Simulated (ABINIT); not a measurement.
# AlPO4 (P6_3mc): G0W0 on several meshes in ABINIT

How does the mesh move the gap of AlPO4 (P6_3mc)?

Method: LDA and many-body steps on it, plane waves, in ABINIT 10.8.3.

## Step 1: Starting point

It takes space group P6_3mc (No. 186, hexagonal). Conventional cell: a = 5.286 Å, b = 5.286 Å, c = 8.629 Å, α = 90.00°, β = 90.00°, γ = 120.00°. Al has 4 O at 1.72 Å nearest. Nearest to P lie 4 O at 1.51 Å. Nearest to O lie 1 P at 1.51 Å and 1 Al at 1.72 Å. Nearest to O lie 1 P at 1.51 Å and 1 Al at 1.72 Å. Farther neighbours and most contacts between anions are not listed.

The cell and positions are those that the Materials Project relaxed with its own functionals (PBE, PBE+U or r2SCAN), kept fixed.

## Step 2: Empty states on the mesh, 3×3×2 mesh, 533 bands

This step: ABINIT 10.8.3; DFT, LDA, plane waves, norm-conserving pseudopotentials.

The sums over transitions need many empty states on a uniform mesh; this step solves for them.

Contents of run.abi:

```
acell 3*1.0 Angstrom
rprim 
  5.286038595291 -0.000000000023 0.000000000000
  -2.643019297626 4.577843708919 0.000000000000
  0.000000000000 0.000000000000 8.629421130000
ntypat 3
znucl 13 15 8
natom 12
typat 1 1 2 2 3 3 3 3 3 3 3 3
xred 
  0.333333333333 0.666666666667 0.061953480000
  0.666666666667 0.333333333333 0.561953480000
  0.666666666667 0.333333333333 0.936991050000
  0.333333333333 0.666666666667 0.436991050000
  0.021461586667 0.510730793333 0.495434450000
  0.510730793333 0.021461586667 0.995434450000
  0.978538413333 0.489269206667 0.995434450000
  0.333333333333 0.666666666667 0.261550200000
  0.666666666667 0.333333333333 0.761550200000
  0.489269206667 0.510730793333 0.495434450000
  0.489269206667 0.978538413333 0.495434450000
  0.510730793333 0.489269206667 0.995434450000
pp_dirpath "pseudos"
pseudos "Al.upf, P.upf, O.upf"
ecut 36
ngkpt 3 3 2
nshiftk 1
shiftk 0 0 0
kptopt 1
chksymbreak 0
iscf -2
irdden 1
istwfk *1
nband 533
nbdbuf 48
tolwfr 1e-09
nstep 60
prtvol 0
indata_prefix "in"
outdata_prefix "out"
tmpdata_prefix "tmp"
```

On the command line:

```sh
OMP_NUM_THREADS=1 mpirun -n 6 abinit run.abi > log
```

Numbers of over 12 decimals in the logs are rounded to 6 here.

Log:

```text
.Version 10.8.3 of ABINIT. v10.8.2 released Aug 2026.

 Symmetries : space group P6_3 m c (#186); Bravais hP (primitive hexag.)
[... echo of the input left out ...]
== DATASET  1 ==================================================================
-   mpi_nproc: 6, omp_nthreads: 1 (-1 if OMP is not activated)

--- !DatasetInfo
iteration_state: {dtset: 1, }
dimensions: {natom: 12, nkpt: 6, mband: 533, nsppol: 1, nspinor: 1, nspden: 1, mpw: 14624, }
cutoff_energies: {ecut:  36.0, pawecutdg:  -1.0, }
[...]
3.53383    3.53442    3.53443    3.53965    3.53966    3.54749    3.54752    3.55140
   3.55156    3.55722    3.56228    3.56395    3.56742    3.56775    3.57030    3.57512
   3.57866    3.57986    3.58110    3.58472    3.60077
 prteigrs : prtvol=0 or 1, do not print more k-points.

== END DATASET(S) ==============================================================
================================================================================

 -outvars: echo values of variables after computation  --------
            nband         533
             nkpt           6
          spgroup         186
 [... the other variables as echoed above ...]

 Calculation completed.
```

The job ended after 14 min (6 MPI ranks of Arm Neoverse V1, shared host; peak memory 1.7 GiB).

This step gave:

```
gap                                                           : 5.343 eV
k of the valence top                                          : 0, 0, 0
k of the conduction bottom                                    : 0, 0, 0
least direct gap                                              : 5.343 eV
k points computed                                             : 6
lowest point of the top converged band, above the valence top : 94.0341 eV
```

On this mesh the gap is 5.343 eV.

The density comes from a self-consistent run that is not shown.

## Step 3: Screening, 3×3×2 mesh, 121 bands, screening to 68.6 eV

The RPA dielectric matrix is built and inverted for each q.

This step: RPA screening on LDA, plane waves, norm-conserving pseudopotentials.

run.abi, as its differences from that of step 2:

```diff
@@ -30,10 +30,11 @@
 chksymbreak 0
-iscf -2
-irdden 1
 istwfk *1
-nband 533
-nbdbuf 48
-tolwfr 1e-09
-nstep 60
-prtvol 0
+occopt 1
+irdwfk 1
+optdriver 3
+nband 121
+ecuteps 2.52
+inclvkb 2
+awtr 1
+symchi 1
 indata_prefix "in"
```

On the command line:

```sh
OMP_NUM_THREADS=1 mpirun -n 8 abinit run.abi > log
```

Log:

```text
.Version 10.8.3 of ABINIT. v10.8.2 released Aug 2026.

 Symmetries : space group P6_3 m c (#186); Bravais hP (primitive hexag.)
[... echo of the input left out ...]
== DATASET  1 ==================================================================
-   mpi_nproc: 8, omp_nthreads: 1 (-1 if OMP is not activated)

--- !DatasetInfo
iteration_state: {dtset: 1, }
dimensions: {natom: 12, nkpt: 6, mband: 121, nsppol: 1, nspinor: 1, nspden: 1, mpw: 14624, }
cutoff_energies: {ecut:  36.0, pawecutdg:  -1.0, }
electrons: {nelect:   6.40000000E+01, charge:   0.00000000E+00, occopt:   1.00000000E+00, tsmear:   1.00000000E-02, }

 SCREENING: Calculation of the susceptibility and dielectric matrices

 Based on a program developped by R.W. Godby, V. Olevano, G. Onida, and L. Reining.
 Incorporated in ABINIT by V. Olevano, G.-M. Rignanese, and M. Torrent.
.Using double precision arithmetic ; gwpc =  8

[... cell and pseudopotentials left out ...]
--------------------------------------------------------------------------------

 ==== K-mesh for the wavefunctions ====
 Number of points in the irreducible wedge :     6
[... list of points left out ...]
 Together with 12 symmetry operations and time-reversal symmetry
 yields    18 points in the full Brillouin Zone.

 ==== Q-mesh for the screening function ====
 Number of points in the irreducible wedge :     6
[... list of points left out ...]
 Together with 12 symmetry operations and time-reversal symmetry
 yields    18 points in the full Brillouin Zone.

 setmesh: FFT mesh size selected  =    30x   30x   60
          total number of points  =        54000

 vcoul_init : cutoff-mode = AUXILIARY_FUNCTION
 q-points for optical limit:   1
     1)      0.000010    0.000020    0.000030

- screening: taking advantage of time-reversal symmetry
- Maximum band index for partially occupied states nbvw = 32
- Remaining bands to be divided among processors   nbcw = 89
- Number of bands treated by each node ~11

 Number of electrons calculated from density =   64.0000; Expected =   64.0000
 average of density, n =  0.045416
 r_s =    1.7387
 omega_plasma =   20.5571 [eV]

 calculating chi0 at frequencies [eV] :
  1    0.000000E+00    0.000000E+00
  2    0.000000E+00    2.055705E+01

--------------------------------------------------------------------------------
  q-point number  1        q = ( 0.000000, 0.000000, 0.000000) [r.l.u.]
--------------------------------------------------------------------------------
[... chi0 elements left out ...]
 For q-point:  0.000010 0.000020 0.000030
  dielectric constant =   1.9578
  dielectric constant without local fields =   2.1015

  Average fulfillment of the sum rule on Im[epsilon] for q-point    1 :     41.15  [%]
[... wings left out ...]
  q-point number  2        q = ( 0.333333, 0.000000, 0.000000) [r.l.u.]
--------------------------------------------------------------------------------
[... chi0 elements left out ...]
  Average fulfillment of the sum rule on Im[epsilon] for q-point    2 :     46.14  [%]

 [... 4 further q-points ...]
```

Run time: 72 s. Hardware: 8 MPI ranks; peak memory 4.3 GiB; 9.6 min of CPU time.

This step gave:

| Item | Value |
| --- | --- |
| ε∞ with local fields, on this mesh, along the program's q direction | 1.958 |
| the same without local fields | 2.102 |
| plasma frequency | 20.56 eV |
| plane waves in the screening matrix | 287 |

Local fields lower ε∞ by 7 %. On a Γ-centred mesh this coarse the value itself is usually too large, while a short band sum pulls it down.

## Step 4: 3×3×2

The self-energy is evaluated for the states that the input lists, and the levels follow from it, in one-shot runs by the linearised quasiparticle equation.

This step: G0W0 on LDA, plane waves, norm-conserving pseudopotentials.

run.abi, as its differences from that of step 3:

```diff
@@ -33,8 +33,17 @@
 irdwfk 1
-optdriver 3
+optdriver 4
 nband 121
+gwcalctyp 0
+ecutsigx 36
+symsigma 1
+nkptgw 2
+kptgw 
+  0.0000000000 0.0000000000 0.0000000000
+  0.0000000000 0.0000000000 0.5000000000
+bdgw 
+  31 34
+  31 34
 ecuteps 2.52
-inclvkb 2
-awtr 1
-symchi 1
+irdscr 1
+ppmodel 1
 indata_prefix "in"
```

Log:

```text
.Version 10.8.3 of ABINIT. v10.8.2 released Aug 2026.

 Symmetries : space group P6_3 m c (#186); Bravais hP (primitive hexag.)
[... echo of the input left out ...]
== DATASET  1 ==================================================================
-   mpi_nproc: 8, omp_nthreads: 1 (-1 if OMP is not activated)

--- !DatasetInfo
iteration_state: {dtset: 1, }
dimensions: {natom: 12, nkpt: 6, mband: 121, nsppol: 1, nspinor: 1, nspden: 1, mpw: 14624, }
cutoff_energies: {ecut:  36.0, pawecutdg:  -1.0, }
electrons: {nelect:   6.40000000E+01, charge:   0.00000000E+00, occopt:   1.00000000E+00, tsmear:   1.00000000E-02, }

 SIGMA: Calculation of the GW corrections

 Based on a program developped by R.W. Godby, V. Olevano, G. Onida, and L. Reining.
 Incorporated in ABINIT by V. Olevano, G.-M. Rignanese, and M. Torrent.
.Using double precision arithmetic ; gwpc =  8

[... cell and pseudopotentials left out ...]
--------------------------------------------------------------------------------

 ==== K-mesh for the wavefunctions ====
 Number of points in the irreducible wedge :     6
[... list of points left out ...]
 Together with 12 symmetry operations and time-reversal symmetry
 yields    18 points in the full Brillouin Zone.

 ==== Q-mesh for screening function ====
 Number of points in the irreducible wedge :     6
[... list of points left out ...]
 Together with 12 symmetry operations and time-reversal symmetry
 yields    18 points in the full Brillouin Zone.

 vcoul_init : cutoff-mode = AUXILIARY_FUNCTION
 q-points for optical limit:   1
     1)      0.000010    0.000020    0.000030
 setmesh: FFT mesh size selected  =    48x   48x   90
          total number of points  =       207360

 Number of electrons calculated from density =   64.0000; Expected =   64.0000
 average of density, n =  0.045416
 r_s =    1.7387
 omega_plasma =   20.5571 [eV]

 === KS Band Gaps ===
  >>>> For spin  1
   Minimum direct gap =   5.3430 [eV], located at k-point      :   0.0000  0.0000  0.0000
   Fundamental gap    =   5.3430 [eV], Top of valence bands at :   0.0000  0.0000  0.0000
                                       Bottom of conduction at :   0.0000  0.0000  0.0000
 SIGMA fundamental parameters:
 PLASMON POLE MODEL  1
 number of plane-waves for SigmaX                14547
 number of plane-waves for SigmaC and W            287
 number of plane-waves for wavefunctions         14547
 number of bands                                   121
 number of independent spin polarizations            1
 number of spinorial components                      1
 number of k-points in IBZ                           6
 number of q-points in IBZ                           6
 number of symmetry operations                      12
 number of k-points in BZ                           18
 number of q-points in BZ                           18
 number of frequencies for dSigma/dE                 9
 frequency step for dSigma/dE [eV]                0.25
 number of omega for Sigma on real axis              0
 max omega for Sigma on real axis  [eV]           0.00
 zcut for avoiding poles [eV]                     0.10

 EPSILON^-1 parameters (SCR file):
 dimension of the eps^-1 matrix on file            287
 dimension of the eps^-1 matrix used               287
 number of plane-waves for wavefunctions         14547
 number of bands                                   121
 number of q-points in IBZ                           6
 number of frequencies                               2
 number of real frequencies                          1
 number of imag frequencies                          1

 matrix elements of self-energy operator (all in [eV])

 Perturbative Calculation

--- !SelfEnergy_ee
iteration_state: {dtset: 1, }
kpoint     : [   0.000,    0.000,    0.000, ]
spin       : 1
KS_gap     :    5.343
QP_gap     :    8.331
Delta_QP_KS:    2.988
data: !SigmaeeData |
     Band     E0 <VxcDFT>   SigX SigC(E0)      Z dSigC/dE  Sig(E)    E-E0       E
       31  -1.641 -20.050 -25.868   4.087   0.825  -0.213 -21.477  -1.427  -3.068
       32  -1.636 -20.063 -25.878   4.086   0.825  -0.213 -21.489  -1.425  -3.061
       33   3.708  -8.016  -4.059  -2.214   0.896  -0.116  -6.454   1.562   5.270
       34   5.816  -9.901  -5.102  -2.475   0.884  -0.132  -7.848   2.053   7.869

--- !SelfEnergy_ee
iteration_state: {dtset: 1, }
kpoint     : [   0.000,    0.000,    0.500, ]
spin       : 1
KS_gap     :    6.064
QP_gap     :    9.134
Delta_QP_KS:    3.070
data: !SigmaeeData |
     Band     E0 <VxcDFT>   SigX SigC(E0)      Z dSigC/dE  Sig(E)    E-E0       E
       31  -1.638 -20.057 -25.873   4.087   0.825  -0.213 -21.483  -1.426  -3.065
       32  -1.638 -20.057 -25.873   4.087   0.825  -0.213 -21.483  -1.426  -3.065
       33   4.425  -8.299  -4.289  -2.171   0.894  -0.119  -6.655   1.644   6.069
       34   4.425  -8.299  -4.289  -2.171   0.894  -0.119  -6.655   1.644   6.069

== END DATASET(S) ==============================================================
================================================================================

 -outvars: echo values of variables after computation  --------
           etotal      0.0000000000E+00
            nband         121
             nkpt           6
          spgroup         186
 [... the other variables as echoed above ...]

 Calculation completed.
```

The job ended after 8.6 s (8 MPI ranks; peak memory 2.4 GiB).

Numbers from this step:

```yaml
g0w0_gap_on_the_points_computed: 8.331 eV
starting_gap_on_the_mesh: 5.343 eV
k_of_the_valence_top: 0, 0, 0
k_of_the_conduction_bottom: 0, 0, 0
z_at_the_valence_top: 0.825
z_at_the_conduction_bottom: 0.896
least_direct_g0w0_gap_on_the_computed_points: 8.331 eV
```

The gap on the mesh goes from 5.34 eV to 8.33 eV, a correction of +2.99 eV.

## Step 5: Empty states on the mesh, 3×3×4 mesh, 133 bands

This step: DFT, LDA, plane waves, norm-conserving pseudopotentials.

run.abi, as its differences from that of step 4:

```diff
@@ -25,3 +25,3 @@
 ecut 36
-ngkpt 3 3 2
+ngkpt 3 3 4
 nshiftk 1
@@ -30,20 +30,10 @@
 chksymbreak 0
+iscf -2
+irdden 1
 istwfk *1
-occopt 1
-irdwfk 1
-optdriver 4
-nband 121
-gwcalctyp 0
-ecutsigx 36
-symsigma 1
-nkptgw 2
-kptgw 
-  0.0000000000 0.0000000000 0.0000000000
-  0.0000000000 0.0000000000 0.5000000000
-bdgw 
-  31 34
-  31 34
-ecuteps 2.52
-irdscr 1
-ppmodel 1
+nband 133
+nbdbuf 12
+tolwfr 1e-09
+nstep 60
+prtvol 0
 indata_prefix "in"
```

Log:

```text
.Version 10.8.3 of ABINIT. v10.8.2 released Aug 2026.

 Symmetries : space group P6_3 m c (#186); Bravais hP (primitive hexag.)
[... echo of the input left out ...]
== DATASET  1 ==================================================================
-   mpi_nproc: 8, omp_nthreads: 1 (-1 if OMP is not activated)
-    --> not optimal distribution: autoparal keyword recommended in input file <--

--- !DatasetInfo
iteration_state: {dtset: 1, }
dimensions: {natom: 12, nkpt: 9, mband: 133, nsppol: 1, nspinor: 1, nspden: 1, mpw: 14624, }
cutoff_energies: {ecut:  36.0, pawecutdg:  -1.0, }
[...]
1.03830    1.05230    1.05230    1.05410    1.05410    1.07806    1.09965    1.09965
   1.10068    1.10068    1.11341    1.13470    1.14424    1.14520    1.14520    1.15374
   1.16459    1.16461    1.18267    1.18309    1.18507
 prteigrs : prtvol=0 or 1, do not print more k-points.

== END DATASET(S) ==============================================================
================================================================================

 -outvars: echo values of variables after computation  --------
            nband         133
             nkpt           9
          spgroup         186
 [... the other variables as echoed above ...]

 Calculation completed.
```

The job ended after 2.9 min (8 MPI ranks; peak memory 1.1 GiB).

Numbers from this step:

| Item | Value |
| --- | --- |
| gap | 5.343 eV |
| k of the valence top | 0, 0, 0 |
| k of the conduction bottom | 0, 0, 0 |
| least direct gap | 5.343 eV |
| k points computed | 9 |
| lowest point of the top converged band, above the valence top | 31.59 eV |

On this mesh the gap is 5.343 eV.

## Step 6: Screening, 3×3×4 mesh, 121 bands, screening to 68.6 eV

This step: RPA screening on LDA, plane waves, norm-conserving pseudopotentials.

run.abi, as its differences from that of step 5:

```diff
@@ -30,10 +30,11 @@
 chksymbreak 0
-iscf -2
-irdden 1
 istwfk *1
-nband 133
-nbdbuf 12
-tolwfr 1e-09
-nstep 60
-prtvol 0
+occopt 1
+irdwfk 1
+optdriver 3
+nband 121
+ecuteps 2.52
+inclvkb 2
+awtr 1
+symchi 1
 indata_prefix "in"
```

Log:

```text
.Version 10.8.3 of ABINIT. v10.8.2 released Aug 2026.

 Symmetries : space group P6_3 m c (#186); Bravais hP (primitive hexag.)
[... echo of the input left out ...]
== DATASET  1 ==================================================================
-   mpi_nproc: 8, omp_nthreads: 1 (-1 if OMP is not activated)

--- !DatasetInfo
iteration_state: {dtset: 1, }
dimensions: {natom: 12, nkpt: 9, mband: 121, nsppol: 1, nspinor: 1, nspden: 1, mpw: 14624, }
cutoff_energies: {ecut:  36.0, pawecutdg:  -1.0, }
electrons: {nelect:   6.40000000E+01, charge:   0.00000000E+00, occopt:   1.00000000E+00, tsmear:   1.00000000E-02, }

 SCREENING: Calculation of the susceptibility and dielectric matrices

 Based on a program developped by R.W. Godby, V. Olevano, G. Onida, and L. Reining.
 Incorporated in ABINIT by V. Olevano, G.-M. Rignanese, and M. Torrent.
.Using double precision arithmetic ; gwpc =  8

[... cell and pseudopotentials left out ...]
--------------------------------------------------------------------------------

 ==== K-mesh for the wavefunctions ====
 Number of points in the irreducible wedge :     9
[... list of points left out ...]
 Together with 12 symmetry operations and time-reversal symmetry
 yields    36 points in the full Brillouin Zone.

 ==== Q-mesh for the screening function ====
 Number of points in the irreducible wedge :     9
[... list of points left out ...]
 Together with 12 symmetry operations and time-reversal symmetry
 yields    36 points in the full Brillouin Zone.

 setmesh: FFT mesh size selected  =    30x   30x   60
          total number of points  =        54000

 vcoul_init : cutoff-mode = AUXILIARY_FUNCTION
 q-points for optical limit:   1
     1)      0.000010    0.000020    0.000030

- screening: taking advantage of time-reversal symmetry
- Maximum band index for partially occupied states nbvw = 32
- Remaining bands to be divided among processors   nbcw = 89
- Number of bands treated by each node ~11

 Number of electrons calculated from density =   64.0000; Expected =   64.0000
 average of density, n =  0.045416
 r_s =    1.7387
 omega_plasma =   20.5571 [eV]

 calculating chi0 at frequencies [eV] :
  1    0.000000E+00    0.000000E+00
  2    0.000000E+00    2.055705E+01

--------------------------------------------------------------------------------
  q-point number  1        q = ( 0.000000, 0.000000, 0.000000) [r.l.u.]
--------------------------------------------------------------------------------
[... chi0 elements left out ...]
 For q-point:  0.000010 0.000020 0.000030
  dielectric constant =   1.9587
  dielectric constant without local fields =   2.1025

  Average fulfillment of the sum rule on Im[epsilon] for q-point    1 :     41.18  [%]
[... wings left out ...]
  q-point number  2        q = ( 0.333333, 0.000000, 0.000000) [r.l.u.]
--------------------------------------------------------------------------------
[... chi0 elements left out ...]
  Average fulfillment of the sum rule on Im[epsilon] for q-point    2 :     46.17  [%]

 [... 7 further q-points ...]
```

The job ended after 2.3 min (8 MPI ranks; peak memory 5.4 GiB).

Numbers from this step:

| Property | Result |
| --- | --- |
| ε∞ with local fields, on this mesh, along the program's q direction | 1.959 |
| the same without local fields | 2.103 |
| plasma frequency | 20.56 eV |
| plane waves in the screening matrix | 287 |

[end of part 1 of 2]

[Paths, hosts, dates, memory and timing lines, banners, echoed tables and standing remarks are left out of the program output.]

[Logs are printed without paths, hosts, clocks, repeated set-up lines and the standing remarks that a program may print on its own settings, such as how far it seeks lower states.]

[Runs of the session that timed out or met a known fault of the program may be left out.]

[Hosts, paths, dates, database ids (printed as entryN), source tags and the programs' standing remarks are cut or masked in the printed files.]

[G0W0 gaps are taken among the corrected bands and points alone; a level outside them can change the order at an edge.]

[Where the unnamed code stands beside ABINIT at settings called matched, ABINIT's density can come from a denser mesh and the files from another edition; pairs whose starting gaps differed by over 0.03 eV were left out, so agreement reads better than it is.]
